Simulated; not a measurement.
# Li2O (Fm-3m), small polaron or free hole

Aim: find out whether an added hole stays on a pair of O atoms pulled together in Li2O (Fm-3m) by distorting the lattice there, how its energy compares with the band edge, and how the answer depends on the level of theory. The model is a cell of 81 host atoms.

Program: an electronic-structure code. Level of theory: plane-wave PAW DFT, PBEsol+U; relaxation of all atoms of a supercell at fixed charge in a uniform background; PAW set soft_1. Results are calculated unless marked as measured.

## 1. Starting point

The cell holds 81 atoms: 54 Li and 27 O. Its edges and angles: a = 9.712 Å, b = 9.712 Å, c = 9.712 Å, α = 60.0°, β = 60.0°, γ = 60.0°. It derives from Li2O (space group Fm-3m). Nearest the centre at fractional (0.500, 0.333, 0.667): O72 at 1.05 Å, O45 at 1.05 Å, Li44 at 1.14 Å, Li31 at 1.14 Å, Li62 at 2.56 Å, Li34 at 2.56 Å, Li35 at 2.56 Å, Li7 at 2.56 Å. The cell carries charge +1.

Known beforehand: the electronic dielectric constant, 2.94, and the static one, 7.44, from a response run on this crystal (DFPT, PBEsol) at that run's own cell.

The cell's shortest repeat is 9.7 Å.

The centre named in tables marks the trial (a pair of O atoms pulled together), and distances without another origin count from it. The distances above are those of the displaced start.

## 2. Relaxation with the hole, PBEsol+U (5 eV)

A Hubbard term on the orbitals that would hold the carrier penalises fractional filling; its size is not known beforehand, so several values are tried from the same distorted start. U acts on O p 5.0 eV, through orthogonalised atomic orbitals. A carrier doesn't trap itself from the perfect lattice, where equivalent sites compete, so the atoms around the trial site start displaced and the spin starts there. The total moment is locked to that of one carrier.

File qp1_M1_trap.U5relax/input.yaml:

```yaml
crystal:
  lattice:
    - [0.0, 6.86718926, 6.86718926]
    - [6.86718926, 0.0, 6.86718926]
    - [6.86718926, 6.86718926, 0.0]
  atoms:
    - { symbol: Li, position: [0.25, 0.25, 0.25] }
    - { symbol: Li, position: [0.083333, 0.083333, 0.083333] }
    - { symbol: O, position: [0.0, 0.0, 0.0] }
    - { symbol: Li, position: [0.25, 0.25, 0.583333] }
    - { symbol: Li, position: [0.083333, 0.083333, 0.416667] }
    - { symbol: O, position: [0.0, 0.0, 0.333333] }
    - { symbol: Li, position: [0.25, 0.25, 0.916667] }
    - { symbol: Li, position: [0.083333, 0.083333, 0.75] }
    - { symbol: O, position: [0.0, 0.0, 0.666667] }
    - { symbol: Li, position: [0.25, 0.583333, 0.25] }
    - { symbol: Li, position: [0.083333, 0.416667, 0.083333] }
    - { symbol: O, position: [0.0, 0.333333, 0.0] }
    - { symbol: Li, position: [0.25, 0.583333, 0.583333] }
    - { symbol: Li, position: [0.083333, 0.416667, 0.416667] }
    - { symbol: O, position: [0.0, 0.333333, 0.333333] }
    - { symbol: Li, position: [0.25, 0.583333, 0.916667] }
    - { symbol: Li, position: [0.083333, 0.416667, 0.75] }
    - { symbol: O, position: [0.0, 0.333333, 0.666667] }
    - { symbol: Li, position: [0.25, 0.916667, 0.25] }
    - { symbol: Li, position: [0.083333, 0.75, 0.083333] }
    - { symbol: O, position: [0.0, 0.666667, 0.0] }
    - { symbol: Li, position: [0.25, 0.916667, 0.583333] }
    - { symbol: Li, position: [0.083333, 0.75, 0.416667] }
    - { symbol: O, position: [0.0, 0.666667, 0.333333] }
    - { symbol: Li, position: [0.25, 0.916667, 0.916667] }
    - { symbol: Li, position: [0.083333, 0.75, 0.75] }
    - { symbol: O, position: [0.0, 0.666667, 0.666667] }
    - { symbol: Li, position: [0.583333, 0.25, 0.25] }
    - { symbol: Li, position: [0.416667, 0.083333, 0.083333] }
    - { symbol: O, position: [0.333333, 0.0, 0.0] }
    - { symbol: Li, position: [0.583333, 0.25, 0.583333] }
    - { symbol: Li, position: [0.416667, 0.083333, 0.416667] }
    - { symbol: O, position: [0.333333, 0.0, 0.333333] }
    - { symbol: Li, position: [0.583333, 0.25, 0.916667] }
    - { symbol: Li, position: [0.416667, 0.083333, 0.75] }
    - { symbol: O, position: [0.333333, 0.0, 0.666667] }
    - { symbol: Li, position: [0.583333, 0.583333, 0.25] }
    - { symbol: Li, position: [0.416667, 0.416667, 0.083333] }
    - { symbol: O, position: [0.333333, 0.333333, 0.0] }
    - { symbol: Li, position: [0.583333, 0.583333, 0.583333] }
    - { symbol: Li, position: [0.416667, 0.416667, 0.416667] }
    - { symbol: O, position: [0.333333, 0.333333, 0.333333] }
    - { symbol: Li, position: [0.583333, 0.583333, 0.916667] }
    - { symbol: Li, position: [0.416667, 0.416667, 0.75] }
    - { symbol: O, position: [0.392018, 0.333333, 0.666667], spin: 0.5 }
    - { symbol: Li, position: [0.583333, 0.916667, 0.25] }
    - { symbol: Li, position: [0.416667, 0.75, 0.083333] }
    - { symbol: O, position: [0.333333, 0.666667, 0.0] }
    - { symbol: Li, position: [0.583333, 0.916667, 0.583333] }
    - { symbol: Li, position: [0.416667, 0.75, 0.416667] }
    - { symbol: O, position: [0.333333, 0.666667, 0.333333] }
    - { symbol: Li, position: [0.583333, 0.916667, 0.916667] }
    - { symbol: Li, position: [0.416667, 0.75, 0.75] }
    - { symbol: O, position: [0.333333, 0.666667, 0.666667] }
    - { symbol: Li, position: [0.916667, 0.25, 0.25] }
    - { symbol: Li, position: [0.75, 0.083333, 0.083333] }
    - { symbol: O, position: [0.666667, 0.0, 0.0] }
    - { symbol: Li, position: [0.916667, 0.25, 0.583333] }
    - { symbol: Li, position: [0.75, 0.083333, 0.416667] }
    - { symbol: O, position: [0.666667, 0.0, 0.333333] }
    - { symbol: Li, position: [0.916667, 0.25, 0.916667] }
    - { symbol: Li, position: [0.75, 0.083333, 0.75] }
    - { symbol: O, position: [0.666667, 0.0, 0.666667] }
    - { symbol: Li, position: [0.916667, 0.583333, 0.25] }
    - { symbol: Li, position: [0.75, 0.416667, 0.083333] }
    - { symbol: O, position: [0.666667, 0.333333, 0.0] }
    - { symbol: Li, position: [0.916667, 0.583333, 0.583333] }
    - { symbol: Li, position: [0.75, 0.416667, 0.416667] }
    - { symbol: O, position: [0.666667, 0.333333, 0.333333] }
    - { symbol: Li, position: [0.916667, 0.583333, 0.916667] }
    - { symbol: Li, position: [0.75, 0.416667, 0.75] }
    - { symbol: O, position: [0.607982, 0.333333, 0.666667], spin: 0.5 }
    - { symbol: Li, position: [0.916667, 0.916667, 0.25] }
    - { symbol: Li, position: [0.75, 0.75, 0.083333] }
    - { symbol: O, position: [0.666667, 0.666667, 0.0] }
    - { symbol: Li, position: [0.916667, 0.916667, 0.583333] }
    - { symbol: Li, position: [0.75, 0.75, 0.416667] }
    - { symbol: O, position: [0.666667, 0.666667, 0.333333] }
    - { symbol: Li, position: [0.916667, 0.916667, 0.916667] }
    - { symbol: Li, position: [0.75, 0.75, 0.75] }
    - { symbol: O, position: [0.666667, 0.666667, 0.666667] }
  host:
    repeats: [3, 3, 3]
    atoms:
      - { symbol: Li, position: [0.75, 0.75, 0.75] }
      - { symbol: Li, position: [0.25, 0.25, 0.25] }
      - { symbol: O, position: [0.0, 0.0, 0.0] }
total_charge: 1
basis:
  ecutwfc: 420
  xc_grid: 2
hamiltonian:
  xc: pbesol
  hubbard:
    sites: [{ species: O, l: p, u_eff: 5.0 }]
    projectors: ortho-atomic
  pseudopotentials: { kind: paw, paw: { folder: soft_1 }, xc_functional: pbe }
kpoints:
  mp_grid: { grid: [1, 1, 1] }
magnetization:
  spin_polarized: true
  initial_magnetization: 1
  spin_locking: { lock_magnetization: hard }
scf:
  occupations: { method: fixed }
  max_iter: 100
output:
  forces: true
  charged_corrections:
    epsilon: 2.94
    static_epsilon: 7.44
    defect_position: [0.5, 0.333333, 0.666667]
relax:
  f_tol: 0.02
  max_steps: 60
  random_displacement: { amplitude: 0.02, seed: 9086 }
checkpoint:
  write: "../qp1_M1_trap.U5relax.run"
  compress: false
  write_wavefunctions: true
  write_every: 100000
```

Run with:

```bash
$ dft run input.yaml --threads 4 --pin off --max-ram 9420MiB --backend cpu --events-out ev --progress --plain --runs-dir out
```

Numbers of over 12 decimals in the logs are rounded to 6 here.

Output:

```text
[... repeated set-up lines and file paths are left out, and long positions are rounded to six places ...]
Engine: dft, aarch64-unknown-linux-gnu
Pseudopotentials: kind: paw
Pseudopotential: Li, paw, valence charge 3, recommended cutoff 420 eV (normal), soft_1/Li.paw
Pseudopotential: O, paw, valence charge 6, recommended cutoff 420 eV (normal), soft_1/O.paw
Functional definition: PBEsol
  exchange = pbesol_x
  correlation = pbesol_c
Crystal: 81 atoms, lattice volume = 647.690 Å³
Basis set: ecut = 420 eV, 12627 PW (Γ), exchange–correlation on 144×144×144 points (8 copies of the dense FFT grid, shifted against one another)
Bands: 243, of which v1, the nominal top of the filled ones, is band 162 counted from 1 (161 counted from 0)
Symmetry: 1 space group operations
k-points: 1
Non-local potential: Li, projectors of the file, l = 0: 3, l = 1: 2, l = 2: 1
Non-local potential: O, projectors of the file, l = 0: 2, l = 1: 2, l = 2: 1
PAW form: soft (Blöchl's): semilocal exchange-correlation on the pseudo side does not see the compensation charge
PAW frozen core: O, regenerated for the run's functional, and the local potential with it (the file was generated under x = pbe(κ = 0.804, μ = 0.219515), c = pbe(β = 0.066725))
PAW one-centre angular grid: Li, 110 points (default); XC on 64 Gauss nodes
PAW one-centre angular grid: O, 110 points (default); XC on 64 Gauss nodes
Initial density: superposition of atomic densities (chi_scale 0.1, normalization cell, long waves kept (reshape's long-wave potential 0.16 eV rms))
Starting moments: Σ|m| = 1 μB on 2 of 81 sites
Initial wavefunctions: pseudopotential atomic-orbital guess
Functional: x = pbesol(κ = 0.804, μ = 0.123457), c = pbesol(β = 0.046)
SCF iter   1: F=—  HF=-26128.195584 eV  |F-HF|=—  |Δ(HF+E_count)|=         —  Δρ=2.86e-2 (↑2.65e-2 ↓2.86e-2)  dr2=1.66e1  dr2_m=2.02e-1  M=1.000 μB ∫|m|=1.121 μB  β_m=0.30  ethr=3.10e-3  ⟨swp⟩=4.0  Hψ=1488  notcnv=0  defer=148
preconditioner: auto → Resta (q_TF=auto, 2.430 Å⁻¹)  ε∞=2.8  [insulator: Δε(μ)=0.949 eV  Ē_g=16.061 eV  n_scr=168 (ndim 8)  ℏωp=21.4 eV  f_vac=0.000  ε∞_Penn≈2.8]
spin=Collinear: Resta preconditioning applied to the charge; magnetization (m = ρ↑ − ρ↓) channel mixes plain (no charge-response kernel on spin).
SCF iter   2: F=—  HF=-26140.887166 eV  |F-HF|=—  |Δ(HF+E_count)|=    1.27e1  Δρ=2.15e-2 (↑2.01e-2 ↓2.15e-2)  dr2=9.77e0  dr2_m=1.17e-1  M=1.000 μB ∫|m|=1.109 μB  β_m=0.65  ethr=3.10e-3  ⟨swp⟩=2.0  Hψ=508  notcnv=0  defer=157
SCF iter   3: F=—  HF=-26154.648826 eV  |F-HF|=—  |Δ(HF+E_count)|=    1.38e1  Δρ=4.39e-3 (↑4.39e-3 ↓4.29e-3)  dr2=3.98e-1  dr2_m=7.29e-4  M=1.000 μB ∫|m|=1.107 μB  β_m=0.71  ethr=3.02e-3  ⟨swp⟩=2.5  Hψ=647  notcnv=0  defer=154
SCF iter   4: F=—  HF=-26154.699082 eV  |F-HF|=—  |Δ(HF+E_count)|=   5.03e-2  Δρ=2.00e-3 (↑2.00e-3 ↓1.96e-3)  dr2=1.04e-1  dr2_m=1.69e-4  M=1.000 μB ∫|m|=1.104 μB  β_m=0.74  ethr=1.23e-4  ⟨swp⟩=3.0  Hψ=723  notcnv=0  defer=159
SCF iter   5: F=—  HF=-26154.722752 eV  |F-HF|=—  |Δ(HF+E_count)|=   2.37e-2  Δρ=5.25e-4 (↑4.14e-4 ↓5.25e-4)  dr2=5.13e-3  dr2_m=6.71e-5  M=1.000 μB ∫|m|=1.107 μB  β_m=0.78  ethr=3.23e-5  ⟨swp⟩=2.5  Hψ=558  notcnv=0  defer=159
SCF iter   6: F=—  HF=-26154.726347 eV  |F-HF|=—  |Δ(HF+E_count)|=   3.59e-3  Δρ=4.38e-4 (↑3.22e-4 ↓4.38e-4)  dr2=2.87e-3  dr2_m=6.00e-5  M=1.000 μB ∫|m|=1.107 μB  β_m=0.62  ethr=1.59e-6  ⟨swp⟩=2.0  Hψ=631  notcnv=0  defer=159
SCF iter   7: F=—  HF=-26154.726014 eV  |F-HF|=—  |Δ(HF+E_count)|=   3.33e-4  Δρ=7.61e-5 (↑6.79e-5 ↓7.61e-5)  dr2=7.65e-5  dr2_m=4.22e-6  M=1.000 μB ∫|m|=1.107 μB  β_m=0.80  ethr=8.88e-7  ⟨swp⟩=2.0  Hψ=631  notcnv=0  defer=159
SCF iter   8: F=—  HF=-26154.726147 eV  |F-HF|=—  |Δ(HF+E_count)|=   1.33e-4  Δρ=4.35e-5 (↑4.11e-5 ↓4.35e-5)  dr2=3.59e-5  dr2_m=1.62e-7  M=1.000 μB ∫|m|=1.107 μB  β_m=0.64  ethr=3.10e-9  ⟨swp⟩=4.0  Hψ=1147  notcnv=0
SCF iter   9: F=-26154.726143 eV  HF=-26154.726143 eV  |F-HF|=3.10e-7  |Δ(HF+E_count)|=   3.89e-6  Δρ=6.01e-6 (↑5.28e-6 ↓6.01e-6)  dr2=4.65e-7  dr2_m=4.07e-8  M=1.000 μB ∫|m|=1.107 μB  ethr=3.10e-9  ⟨swp⟩=1.0  Hψ=1047  notcnv=0
SCF 1 converged in 9 iterations: F = -26154.726143 eV  dr2 = 4.65e-7
  greatest PAW one-centre occupation: 1.001 electrons in one spin orbital (limit 2), on the Li atom at site 30 (counted from 0), in its partial waves of l = 0
relax step   1: F+E_penalty+E_count = -26154.72614318 eV  Δ(F+E_penalty+E_count) = +0.000e0 eV  max|allowed force component| = 5.098e0 eV/Å  Δτ_max = 0.0000 Å  (9 SCF iters, dr2 threshold 1.00e-5 eV, accepted)
[...]
relax step   2: F+E_penalty+E_count = -26156.64342008 eV  Δ(F+E_penalty+E_count) = -1.917e0 eV  max|allowed force component| = 2.906e0 eV/Å  Δτ_max = 0.0949 Å  (5 SCF iters, dr2 threshold 1.00e-4 eV, accepted)
relax step   3: F+E_penalty+E_count = -26157.72484693 eV  Δ(F+E_penalty+E_count) = -1.081e0 eV  max|allowed force component| = 9.408e-1 eV/Å  Δτ_max = 0.1675 Å  (8 SCF iters, dr2 threshold 1.00e-4 eV, accepted)
relax step   4: F+E_penalty+E_count = -26157.99232841 eV  Δ(F+E_penalty+E_count) = -2.675e-1 eV  max|allowed force component| = 4.763e-1 eV/Å  Δτ_max = 0.2000 Å  (10 SCF iters, dr2 threshold 9.28e-5 eV, accepted)
[...]
relax step  18: F+E_penalty+E_count = -26158.33740514 eV  Δ(F+E_penalty+E_count) = -1.371e-3 eV  max|allowed force component| = 3.471e-2 eV/Å  Δτ_max = 0.0182 Å  (14 SCF iters, dr2 threshold 9.24e-7 eV, accepted)
relax step  19: F+E_penalty+E_count = -26158.30951763 eV  Δ(F+E_penalty+E_count) = +2.789e-2 eV  max|allowed force component| = 1.942e-1 eV/Å  Δτ_max = 0.0949 Å  (16 SCF iters, dr2 threshold 1.20e-6 eV, rejected (line search))
relax step  20: F+E_penalty+E_count = -26158.33976916 eV  Δ(F+E_penalty+E_count) = -2.364e-3 eV  max|allowed force component| = 3.581e-2 eV/Å  Δτ_max = 0.0218 Å  (30 SCF iters, accepted)
relax step  21: F+E_penalty+E_count = -26158.34191535 eV  Δ(F+E_penalty+E_count) = -2.146e-3 eV  max|allowed force component| = 3.079e-2 eV/Å  Δτ_max = 0.0458 Å  (14 SCF iters, dr2 threshold 1.28e-6 eV, accepted)
relax step  22: F+E_penalty+E_count = -26158.34317792 eV  Δ(F+E_penalty+E_count) = -1.263e-3 eV  max|allowed force component| = 1.367e-2 eV/Å  Δτ_max = 0.0154 Å  (12 SCF iters, dr2 threshold 7.00e-7 eV, accepted)
[...]
relax step  23: F+E_penalty+E_count = -26158.34317804 eV  Δ(F+E_penalty+E_count) = -1.206e-7 eV  max|allowed force component| = 1.365e-2 eV/Å  Δτ_max = 0.0000 Å  (3 SCF iters, accepted)
NSCF: frozen V_eff on 1 k-points
the band table was solved once a step of the walk had ended and its energy, with any forces and stress, was formed, with the checks that follow a solve (1843 applications of the Hamiltonian). They found nothing against the state; [...]
SCF converged after 3 iterations
Magnetization: 1.0000 μB (162.0000 up, 161.0000 down)
Absolute magnetization: 1.0950 μB (∫|ρ↑−ρ↓|, with the PAW one-centre terms)
Spin contamination: 0.0031 ħ² per cell (⟨S²⟩ above its minimum at these occupations)
Per-site moments (μB) at R_I (Å): [(0.000117262, 0.816690), (-1.0569288304115182e-8, 0.810264), (-3.287125564401243e-5, 0.801010), [... 78 left out ...]
Free energy (F): -26158.343178 eV
Harris-Foulkes:  -26158.343178 eV  (|F-HF|=5.45e-9)
Internal energy: -26158.343178 eV  (E = F + TS)
E sigma→0 (E₀):  -26158.343178 eV
Fermi energy:    1.456912 (↑ 1.454014, ↓ 1.456912) eV
--- Per-component energies (eV) ---
  E_band       = -4828.999316
  E_kinetic    = 5561.409993
  E_local      = -15651.711977  (includes V_loc(G=0)·N_el)
  E_nonlocal   = 404.000622
  E_hartree    = 5201.148017
  E_xc         = -2440.008644
  E_vxc        = -3140.883840  (∫ρ·V_xc dr)
  E_hubbard    = 27.457830  (on-site DFT+U / exact-exchange correction)
  E_vhub       = -318.272973  (the Hubbard potential's part of the band-sum identity)
  E_paw        = -5481.022470  (= ΣΔE_a)
  E_vpaw       = -2085.875406  (= ΣTr[D̂ρ^β])
  E_aug_tail   = 0.037579  (compensation charges beyond the density's cutoff)
  E_ewald      = -13780.606903
  E_core_change = 0.952774  (= ΣΔE_core)
  E_smearing   = -0.000000  (= −TS)
  E_closure    = -0.000000  (closes the sum)
  E_deformation_potential = 17.755630  (in the stress; not in F)
  Σ components = -26158.343178   (vs F -26158.343178, Δ=0.00e0)
--- Forces (eV/Å), atoms counted from 1 ---
  atom   1  Li     0.00152397     0.01101054    -0.00383695
  atom   2  Li     0.00241897    -0.00101029    -0.00070191
  [... 4 atoms left out ...]
  atom   7  Li     0.00554583    -0.00515933    -0.00053398
  [... 23 atoms left out ...]
  atom  31  Li     0.00007114     0.00108918     0.00224000
  [... 2 atoms left out ...]
  atom  34  Li     0.00264041     0.01364723    -0.00833220
  atom  35  Li    -0.00670137    -0.00203879    -0.00131064
  [... 4 atoms left out ...]
  atom  40  Li     0.00209192    -0.00825224     0.01348711
  [... 3 atoms left out ...]
  atom  44  Li     0.00236481    -0.00540585    -0.00514810
  atom  45  O     -0.00134778     0.00254067     0.00225406
  [... 16 atoms left out ...]
  atom  62  Li    -0.00354149     0.00616826    -0.00723121
  [... 5 atoms left out ...]
  atom  68  Li    -0.00314987    -0.00730504     0.00529932
  [... 3 atoms left out ...]
  atom  72  O      0.00623275    -0.00069821    -0.00185038
  [... 9 atoms left out ...]
  max |Σ_I F_I| component: 8.03e-7 eV/Å
--- Charged-cell corrections in eV (Makov–Payne, q = +1.000 e, ε = 7.440) ---
  F (periodic)     = -26158.343178  (uncorrected; the corrections below are reported, never added to it)
  E_corr1          = +0.323047  (monopole, q²α_M/2εL)
  F Makov-Payne    = -26158.020131  (F + E_corr1; no measured alignment; for a localised charge, not one spread in a band: unchecked)
  no potential alignment in this run, which stands beside a crystal: run the host's input off dft write-host-input, and read the two finished runs by dft place-levels (neither reads a slab, a wire or a sheet, whose cell leaves a vacuum)
--- Band table (eV) ---
  k-point 0 ↑: bands = ["-39.5709", "-39.5631", "-39.4905", "-39.4871", [... 235 left out ...] "16.2646", "16.2973", "16.3050", "16.3089"]
  k-point 0 ↓: bands = ["-39.5670", "-39.5529", "-39.4923", "-39.4887", [... 235 left out ...] "16.2636", "16.2985", "16.3053", "16.3091"]
Occupation matrices written to <dir>
--- Relaxed structure (23 steps of the walk, 18 accepted, 0 SCFs on fresh bases) ---
  F+E_penalty+E_count = -26158.34317804 eV   max|allowed force component| = 1.365e-2 eV/Å
  atoms:
    - { symbol: Li, position: [0.250510, 0.249629, 0.250481] }
    - { symbol: Li, position: [0.082763, 0.081013, 0.084919] }
    [... 4 atoms left out ...]
    - { symbol: Li, position: [0.247119, 0.244012, 0.921236] }
    [... 23 atoms left out ...]
    - { symbol: Li, position: [0.579418, 0.243942, 0.577217] }
    [... 2 atoms left out ...]
    - { symbol: Li, position: [0.579458, 0.244726, 0.931743] }
    - { symbol: Li, position: [0.415077, 0.080893, 0.752751] }
    [... 4 atoms left out ...]
    - { symbol: Li, position: [0.579454, 0.598476, 0.577992] }
    [... 3 atoms left out ...]
    - { symbol: Li, position: [0.382313, 0.428314, 0.761578] }
    - { symbol: O, position: [0.334114, 0.333931, 0.667195] }
    [... 16 atoms left out ...]
    - { symbol: Li, position: [0.753399, 0.068501, 0.755653] }
    [... 5 atoms left out ...]
    - { symbol: Li, position: [0.753412, 0.422399, 0.401737] }
    [... 3 atoms left out ...]
    - { symbol: O, position: [0.666528, 0.333466, 0.666699] }
    [... 9 atoms left out ...]
```

Elapsed: 3.9 min, on 4 threads of Arm Neoverse V2, shared host; peak memory 1.3 GiB.

[end of part 1 of 3]

[Logs are printed without paths, hosts, clocks, repeated set-up lines and the standing remarks that a program may print on its own settings, such as how far it seeks lower states.]

[Hosts, paths, dates, database ids (printed as entryN), source tags and the programs' standing remarks are cut or masked in the printed files.]

[For some hosts the program warned that the k-mesh of the response run may be too coarse for force constants and the static dielectric constant; such warnings are not shown here.]
